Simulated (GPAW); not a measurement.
Entries from a set of simulations; values are calculated unless marked as measured.

## How BN absorbs and reflects light

The structure is hexagonal, space group P6_3/mmc (No. 194). Conventional cell: a = 2.498 Å, b = 2.498 Å, c = 6.636 Å, α = 90.00°, β = 90.00°, γ = 120.00°. Nearest to N lie 3 B at 1.44 Å. Nearest to B lie 3 N at 1.44 Å. Farther neighbours and most contacts between anions are not listed.

```xyz
4
Lattice="2.4982 0.0000 0.0000 -1.2491 2.1635 0.0000 0.0000 0.0000 6.6357" Properties=species:S:1:pos:R:3 pbc="T T T"
N     1.2491    0.7212    1.6589
N     0.0000    1.4424    4.9768
B     1.2491    0.7212    4.9768
B     0.0000    1.4424    1.6589
```

```
method                                                                                           : DFT, LDA, plane-wave PAW (GPAW data sets), scalar-relativistic, RPA, optical limit (and 2 further levels or steps)
program                                                                                          : GPAW 26.7.0
settings of one run                                                                              : response mesh 15×15×5, line width 0.15 eV, local field cutoff 50 eV, cutoff 500 eV, RPA kernel
cost                                                                                             : 3 runs, 70 s in all on 1 thread of Arm Neoverse V2, shared host (the runs of this entry)
notes                                                                                            : The database entry behind the starting cell differs from later determinations by our own check (about 0.3 % short, minor phase). Excitons and phonon-assisted transitions are missing; LDA gaps are as a rule too small, which pulls the onset down and ε∞ up.
electronic dielectric constant ε∞, mean over x, y and z (by symmetry where fewer were run) (RPA) : 4.06
main peak of Im epsilon, first axis                                                              : 5.75 eV
centre of weight of the strongest loss peak in the window, first axis                            : 7.96 eV
```

At this level (LDA, RPA) BN has a mean ε∞ = 4.06 and n = 2.20 at 1550 nm (E ∥ x), and Im ε peaks at 5.7 eV (E ∥ x). On the mesh the gap is 4.08 eV and the least direct gap 4.50 eV, so on this mesh the band edges lie at different points.

[Machine, clock and banner lines and Python warnings are left out of the logs.]

[Logs are printed without paths, hosts, clocks, repeated set-up lines and the standing remarks that a program may print on its own settings, such as how far it seeks lower states.]

[Hosts, paths, dates, database ids (printed as entryN), source tags and the programs' standing remarks are cut or masked in the printed files.]
